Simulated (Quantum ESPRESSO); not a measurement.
# Monolayer H-MoTe2: surface electronic structure, part 4 of 10

Wanted: the bands by layer, the work function or ionisation potential, and valence spectra of monolayer H-MoTe2.

Measurements to set the runs against:
- Band energy, valence band maximum at K minus valence band top at Gamma: 0.615 eV (ARPES (He I, 21.2 eV); pristine exfoliated monolayer, measured at 30-40 K). “Direct Measurement of the Electronic Structure and band gap nature of atomic-layer-thick 2H-MoTe2”, 2020, arxiv:2001.05894.
- Spin–orbit splitting, valence band spin splitting at K: 212 meV (ARPES, Gaussian fit of EDC; pristine exfoliated monolayer, measured at 30-40 K). “Direct Measurement of the Electronic Structure and band gap nature of atomic-layer-thick 2H-MoTe2”, 2020, arxiv:2001.05894.

Quantum ESPRESSO 7.5; DFT, PBE, plane waves, ultrasoft GBRV pseudopotentials, scalar-relativistic (the session's first sound run).

So far, gap on the k-mesh (eV): step 2 (the crystal that the slab is cut from: self-consistent run) 0.704.

## Step 5: Relaxation

System of this step: Te2Mo. The cell holds 3 atoms: 2 Te and 1 Mo. Cell: a = 3.518 Å, b = 3.518 Å, c = 18.605 Å, α = 90.0°, β = 90.0°, γ = 120.0°. It derives from Te2Mo. How the cell was made: sheets cut from a layered crystal; 1 sheet. Regions: L1, 1 atom (1 Te); L2, 1 atom (1 Mo); L3, 1 atom (1 Te). Vacuum lies along c.

Levels and vacuum steps follow bond lengths, so the atoms are relaxed first. A dispersion term is on.

relax.in

```
&control
  calculation = 'relax'
  prefix = 'pes'
  outdir = './tmp'
  pseudo_dir = './pp'
  tprnfor = .true.
  nstep = 45
  forc_conv_thr = 0.00117
/
&system
  ibrav = 0
  nat = 3
  ntyp = 2
  ecutwfc = 40.0
  ecutrho = 200.0
  occupations = 'smearing'
  nbnd = 21
  smearing = 'fd'
  degauss = 0.00147
  vdw_corr = 'dft-d3'
  dftd3_version = 4
/
&electrons
  conv_thr = 3e-09
  mixing_beta = 0.3
  electron_maxstep = 120
  mixing_mode = 'local-TF'
/
&ions
/
ATOMIC_SPECIES
Te 127.6000 te_pbe_v1.uspp.F.UPF
Mo 95.9500 mo_pbe_v1.uspp.F.UPF
CELL_PARAMETERS angstrom
 3.518200000 0.000000000 0.000000000
 -1.759100000 3.046850576 0.000000000
 0.000000000 0.000000000 18.605188800
ATOMIC_POSITIONS crystal
Te 0.666666667 0.333333333 0.596886649
Mo 0.333333333 0.666666667 0.500000000
Te 0.666666667 0.333333333 0.403113351
K_POINTS automatic
6 6 1 0 0 0
```

Started as:

```console
$ OMP_NUM_THREADS=1 mpirun -n 8 pw.x -nk 4 -in relax.in > relax.out
```

The log of the run:

```text
[banner, memory and clock lines left out]
Program PWSCF v.7.5 starts

          URL

     Message from routine setup:
     using ibrav=0 with symmetry is DISCOURAGED, use correct ibrav instead

     bravais-lattice index     =            0
     lattice parameter (alat)  =       6.6484  a.u.
     unit-cell volume          =    1345.8677 (a.u.)^3
     number of atoms/cell      =            3
     number of atomic types    =            2
     number of electrons       =        26.00
     number of Kohn-Sham states=           21
     kinetic-energy cutoff     =      40.0000  Ry
     charge density cutoff     =     200.0000  Ry
     scf convergence threshold =      3.0E-09
     mixing beta               =       0.3000
     number of iterations used =            8  local-TF  mixing
     energy convergence thresh.=      1.0E-04
     force convergence thresh. =      1.2E-03
     Exchange-correlation= SLA  PW   PBE  PBE
                           (   1   4   3   4   0   0   0)
     nstep                     =           45

     celldm(1)=   6.648434  celldm(2)=   0.000000  celldm(3)=   0.000000
     celldm(4)=   0.000000  celldm(5)=   0.000000  celldm(6)=   0.000000

     crystal axes: (cart. coord. in units of alat)
               a(1) = (   1.000000   0.000000   0.000000 )
               a(2) = (  -0.500000   0.866025   0.000000 )
               a(3) = (   0.000000   0.000000   5.288269 )

     reciprocal axes: (cart. coord. in units 2 pi/alat)
               b(1) = (  1.000000  0.577350 -0.000000 )
               b(2) = (  0.000000  1.154701  0.000000 )
               b(3) = (  0.000000 -0.000000  0.189098 )

     PseudoPot. # 1 for Te read from file:
     ./pp/te_pbe_v1.uspp.F.UPF
     Pseudo is Ultrasoft + core correction, Zval =  6.0
     Generated by new atomic code, or converted to UPF format
     Using radial grid of  891 points,  5 beta functions with:
                l(1) =   0
                l(2) =   0
                l(3) =   1
                l(4) =   1
                l(5) =   2
     Q(r) pseudized with  6 coefficients,  rinner =    1.800   1.800   1.800
                                                       1.800   1.800

     PseudoPot. # 2 for Mo read from file:
     ./pp/mo_pbe_v1.uspp.F.UPF
     Pseudo is Ultrasoft + core correction, Zval = 14.0
     Generated by new atomic code, or converted to UPF format
     Using radial grid of  889 points,  6 beta functions with:
                l(1) =   0
                l(2) =   0
                l(3) =   1
                l(4) =   1
                l(5) =   2
                l(6) =   2
     Q(r) pseudized with  6 coefficients,  rinner =    1.000   1.000   1.000
                                                       1.000   1.000

     atomic species   valence    mass     pseudopotential
     Te                6.00   127.60000     Te( 1.00)
     Mo               14.00    95.95000     Mo( 1.00)

     12 Sym. Ops. (no inversion) found

   Cartesian axes

     site n.     atom                  positions (alat units)
         1        Te     tau(   1) = (   0.5000000   0.2886751   3.1564973  )
         2        Mo     tau(   2) = (  -0.0000000   0.5773503   2.6441346  )
         3        Te     tau(   3) = (   0.5000000   0.2886751   2.1317719  )

     DFT-D3 Dispersion Correction (3-body terms):
       Reference C6 values for interpolation:

         atom   Coordination number   C6
         Mo         0.000          1691.79
         Mo         1.942          1004.01
         Mo        11.056           674.22
         Te         0.000           851.07
         Te         0.981           850.20
         Te         1.964           837.16

       Values used:

         atom   Coordination number  R0_AB[au]  C6      C8
         Te         4.698            3.676    837.16  84978.05
         Mo         7.584            3.547    674.22  77634.20
         Te         4.698            3.676    837.16  84978.05

         Molecular C6 ( Ry / a.u.^6 ) =      7025.83

     number of k points=     7  Fermi-Dirac smearing, width (Ry)=  0.0015
                       cart. coord. in units 2pi/alat
        k(    1) = (   0.0000000   0.0000000   0.0000000), wk =   0.0555556
        k(    2) = (   0.0000000   0.1924501   0.0000000), wk =   0.3333333
        k(    3) = (   0.0000000   0.3849002   0.0000000), wk =   0.3333333
        k(    4) = (   0.0000000  -0.5773503   0.0000000), wk =   0.1666667
        k(    5) = (   0.1666667   0.2886751   0.0000000), wk =   0.3333333
        k(    6) = (   0.1666667   0.4811252   0.0000000), wk =   0.6666667
        k(    7) = (   0.3333333   0.5773503   0.0000000), wk =   0.1111111

     Dense  grid:    64137 G-vectors     FFT dimensions: (  30,  30, 160)

     Smooth grid:    46179 G-vectors     FFT dimensions: (  27,  27, 144)

     Initial potential from superposition of free atoms

     starting charge      25.9985, renormalised to      26.0000

     negative rho (up, down):  2.235E-03 0.000E+00
     Starting wfcs are   21 randomized atomic wfcs

     per-process dynamical memory:    33.6 Mb

     Self-consistent Calculation

     iteration #  1     ecut=    40.00 Ry     beta= 0.30
     Davidson diagonalization with overlap
     ethr =  1.00E-02,  avg # of iterations =  7.0

     negative rho (up, down):  1.072E-03 0.000E+00

     total energy              =    -192.49320894 Ry
     estimated scf accuracy    <       0.61267433 Ry

     iteration #  2     ecut=    40.00 Ry     beta= 0.30
     Davidson diagonalization with overlap
     ethr =  2.36E-03,  avg # of iterations =  1.0

     negative rho (up, down):  2.719E-04 0.000E+00

     total energy              =    -192.47056966 Ry
     estimated scf accuracy    <       0.22902568 Ry

     iteration #  3     ecut=    40.00 Ry     beta= 0.30
     Davidson diagonalization with overlap
     ethr =  8.81E-04,  avg # of iterations =  1.7

     negative rho (up, down):  6.508E-05 0.000E+00

     total energy              =    -192.47280121 Ry
     estimated scf accuracy    <       0.03967200 Ry

     iteration #  4     ecut=    40.00 Ry     beta= 0.30
     Davidson diagonalization with overlap
     ethr =  1.53E-04,  avg # of iterations =  4.7

     negative rho (up, down):  2.902E-05 0.000E+00

     total energy              =    -192.47219082 Ry
     estimated scf accuracy    <       0.00964812 Ry

     iteration #  5     ecut=    40.00 Ry     beta= 0.30
     Davidson diagonalization with overlap
     ethr =  3.71E-05,  avg # of iterations =  3.6

     negative rho (up, down):  3.332E-05 0.000E+00

     total energy              =    -192.47274414 Ry
[...]
k = 0.1667 0.4811 0.0000 (  5748 PWs)   bands (ev):

[...]
k = 0.3333 0.5774 0.0000 (  5775 PWs)   bands (ev):

[...]
4.8411   5.7934   5.8097   8.0145   9.0577

     the Fermi energy is     1.3901 ev

!    total energy              =    -192.47334916 Ry
[...]
smearing contrib. (-TS)   =      -0.00000000 Ry
     internal energy E=F+TS    =    -192.47334916 Ry

     The total energy is F=E-TS. E is the sum of the following terms:
     one-electron contribution =    -774.10251166 Ry
     hartree contribution      =     388.79016590 Ry
     xc contribution           =     -48.33024999 Ry
     ewald contribution        =     241.25559254 Ry
     DFT-D3 Dispersion         =      -0.08634594 Ry

     convergence has been achieved in  12 iterations

[...]
Forces acting on atoms (cartesian axes, Ry/au):

     atom    1 type  1   force =     0.00000000   -0.00000000    0.00364514
     atom    2 type  2   force =     0.00000000    0.00000000    0.00000000
     atom    3 type  1   force =    -0.00000000    0.00000000   -0.00364514

     Total force =     0.005155     Total SCF correction =     0.000000
     Energy error            =      1.1E-04 Ry
     Gradient error          =      3.6E-03 Ry/Bohr

     number of scf cycles    =   3
     number of bfgs steps    =   2

     energy             old  =    -192.4732423678 Ry
     energy             new  =    -192.4733491583 Ry

     CASE: energy            _new < energy            _old

     new trust radius        =       0.0125462679 bohr
     new conv_thr            =            3.2E-11 Ry

ATOMIC_POSITIONS (crystal)
Te               0.6666666670        0.3333333330        0.5978067154
Mo               0.3333333330        0.6666666670        0.5000000000
Te               0.6666666670        0.3333333330        0.4021932846

     XML data file
     NEW-OLD atomic charge density approx. for the potential

[...]
per-process dynamical memory:    66.3 Mb

     Self-consistent Calculation

[...]
Threshold (ethr) on eigenvalues was too large:
     Diagonalizing with lowered threshold

[...]
total energy              =    -192.47339551 Ry
[...]
iteration #  5     ecut=    40.00 Ry     beta= 0.30
     Davidson diagonalization with overlap
     ethr =  5.98E-10,  avg # of iterations =  2.0

[...]
total energy              =    -192.47339553 Ry
     estimated scf accuracy    <       0.00000004 Ry

     iteration #  6     ecut=    40.00 Ry     beta= 0.30
     Davidson diagonalization with overlap
     ethr =  1.59E-10,  avg # of iterations =  1.4

     negative rho (up, down):  2.186E-03 0.000E+00

     total energy              =    -192.47339554 Ry
     estimated scf accuracy    <       0.00000002 Ry

     iteration #  7     ecut=    40.00 Ry     beta= 0.30
     Davidson diagonalization with overlap
     ethr =  6.14E-11,  avg # of iterations =  1.6

     negative rho (up, down):  2.198E-03 0.000E+00

     total energy              =    -192.47339553 Ry
     estimated scf accuracy    <       0.00000001 Ry

     iteration #  8     ecut=    40.00 Ry     beta= 0.30
     Davidson diagonalization with overlap
     ethr =  4.42E-11,  avg # of iterations =  2.0

     negative rho (up, down):  2.204E-03 0.000E+00

     total energy              =    -192.47339552 Ry
     estimated scf accuracy    <          4.9E-09 Ry

     iteration #  9     ecut=    40.00 Ry     beta= 0.30
     Davidson diagonalization with overlap
     ethr =  1.89E-11,  avg # of iterations =  1.3

     negative rho (up, down):  2.216E-03 0.000E+00

     total energy              =    -192.47339552 Ry
     estimated scf accuracy    <          1.4E-09 Ry

     iteration # 10     ecut=    40.00 Ry     beta= 0.30
     Davidson diagonalization with overlap
     ethr =  5.42E-12,  avg # of iterations =  1.6

     negative rho (up, down):  2.217E-03 0.000E+00

     total energy              =    -192.47339552 Ry
     estimated scf accuracy    <          1.5E-10 Ry

     iteration # 11     ecut=    40.00 Ry     beta= 0.30
     Davidson diagonalization with overlap
     ethr =  5.92E-13,  avg # of iterations =  2.0

     negative rho (up, down):  2.218E-03 0.000E+00

     total energy              =    -192.47339552 Ry
     estimated scf accuracy    <          7.7E-11 Ry

     iteration # 12     ecut=    40.00 Ry     beta= 0.30
     Davidson diagonalization with overlap
     ethr =  2.98E-13,  avg # of iterations =  2.0

     negative rho (up, down):  2.218E-03 0.000E+00

     End of self-consistent calculation

          k = 0.0000 0.0000 0.0000 (  5771 PWs)   bands (ev):

[...]
4.1127   4.5489   5.0163   5.5837   7.0707

          k = 0.0000 0.1925 0.0000 (  5771 PWs)   bands (ev):

[...]
4.1138   5.0217   5.4808   6.0529   7.7013

          k = 0.0000 0.3849 0.0000 (  5738 PWs)   bands (ev):

[...]
4.3434   6.1184   6.4544   6.6064   7.0879

          k = 0.0000-0.5774 0.0000 (  5770 PWs)   bands (ev):

   -59.9831 -34.1441 -34.1310 -34.0461  -9.9232  -9.6592  -4.7538  -3.9175
    -2.6300  -1.5371  -0.9951  -0.0394   0.4831   2.2210   2.4855   3.9581
     4.3778   4.6294   6.5693   7.2227   7.3755

          k = 0.1667 0.2887 0.0000 (  5739 PWs)   bands (ev):

   -59.9867 -34.1411 -34.0903 -34.0408 -10.8939 -10.2974  -3.4024  -2.6130
    -2.3046  -1.7888  -0.7638  -0.1526   0.1777   1.9917   2.5727   2.6751
     4.1695   5.8575   6.3581   6.8580   7.8313

          k = 0.1667 0.4811 0.0000 (  5748 PWs)   bands (ev):

   -59.9831 -34.1310 -34.1280 -34.0624  -9.9701  -9.6704  -4.1902  -3.6133
    -2.5356  -2.0132  -1.4003  -0.8234   0.4595   2.1985   2.5577   3.0145
     4.3108   5.5648   7.4064   7.4398   8.0086

          k = 0.3333 0.5774 0.0000 (  5775 PWs)   bands (ev):

   -59.9819 -34.1276 -34.1130 -34.0972  -9.6061  -9.4144  -3.8493  -3.7197
    -3.1414  -2.3153  -2.2129  -1.0754   0.7508   1.9050   2.4887   3.2836
     4.8263   5.7955   5.7962   8.0033   9.0508

     the Fermi energy is     1.3841 ev

!    total energy              =    -192.47339552 Ry
     estimated scf accuracy    <          3.6E-12 Ry
     smearing contrib. (-TS)   =      -0.00000000 Ry
     internal energy E=F+TS    =    -192.47339552 Ry

     The total energy is F=E-TS. E is the sum of the following terms:
     one-electron contribution =    -772.74043333 Ry
     hartree contribution      =     388.11344810 Ry
     xc contribution           =     -48.32124790 Ry
     ewald contribution        =     240.56104197 Ry
     DFT-D3 Dispersion         =      -0.08620437 Ry

     convergence has been achieved in  12 iterations

     negative rho (up, down):  2.218E-03 0.000E+00

     Forces acting on atoms (cartesian axes, Ry/au):

     atom    1 type  1   force =     0.00000000    0.00000000    0.00006122
     atom    2 type  2   force =     0.00000000    0.00000000    0.00000000
     atom    3 type  1   force =    -0.00000000   -0.00000000   -0.00006122

     Total force =     0.000087     Total SCF correction =     0.000002
     Energy error            =      4.6E-05 Ry
     Gradient error          =      6.1E-05 Ry/Bohr

     bfgs converged in   4 scf cycles and   3 bfgs steps
     (criteria: energy <  1.0E-04 Ry, force <  1.2E-03 Ry/Bohr)

     End of BFGS Geometry Optimization

     Final energy             =    -192.4733955204 Ry

     File ./tmp/pes.bfgs deleted, as requested
Begin final coordinates

ATOMIC_POSITIONS (crystal)
Te               0.6666666670        0.3333333330        0.5978067154
Mo               0.3333333330        0.6666666670        0.5000000000
Te               0.6666666670        0.3333333330        0.4021932846
End final coordinates

     XML data file, charge density, pseudopotentials, collected wavefunctions

                                        0.00s GPU  (     341 calls)
```

The job ended after 23 s (8 MPI ranks of Arm Neoverse V1, shared host; 3.1 min of CPU time).

Step by step:

| step | energy less that of the first step (eV) | largest force (eV/Å) |
| --- | --- | --- |
| 1 | 0.0000 | 0.2424 |
| 2 | -0.0021 | 0.1712 |
| 3 | -0.0035 | 0.0937 |
| 4 | -0.0041 | 0.0016 |

The atoms that moved most (Å):

| atom | dx | dy | dz | length |
| --- | --- | --- | --- | --- |
| Te1 | 0.000 | 0.000 | 0.017 | 0.017 |
| Te3 | 0.000 | 0.000 | -0.017 | 0.017 |

Final coordinates:

```xyz
3
Lattice="3.5182 0.0000 0.0000 -1.7591 3.0468 0.0000 0.0000 0.0000 18.6052" Properties=species:S:1:pos:R:3
Te    1.7591    1.0156   11.1223
Mo    0.0000    2.0312    9.3026
Te    1.7591    1.0156    7.4829
```

A gap read on the k-mesh alone can miss the band edges.

This step gave:

* free energy: -2618.7340 eV
* Fermi energy: 1.384 eV
* gap on the k-mesh: 1.154 eV

The relaxation ends 1.4 meV an atom lower, with a largest force of 0.0016 eV/Å.

(Continued in part 5 of 10.)

[Logs are printed without paths, hosts, clocks, repeated set-up lines and the standing remarks that a program may print on its own settings, such as how far it seeks lower states.]

[Hosts, paths, dates, database ids (printed as entryN), source tags and the programs' standing remarks are cut or masked in the printed files.]

[Maps of the electrostatic potential energy from the unnamed code leave out the sawtooth potential of an applied field or a dipole correction, so their vacuum need not be flat; work functions include it.]
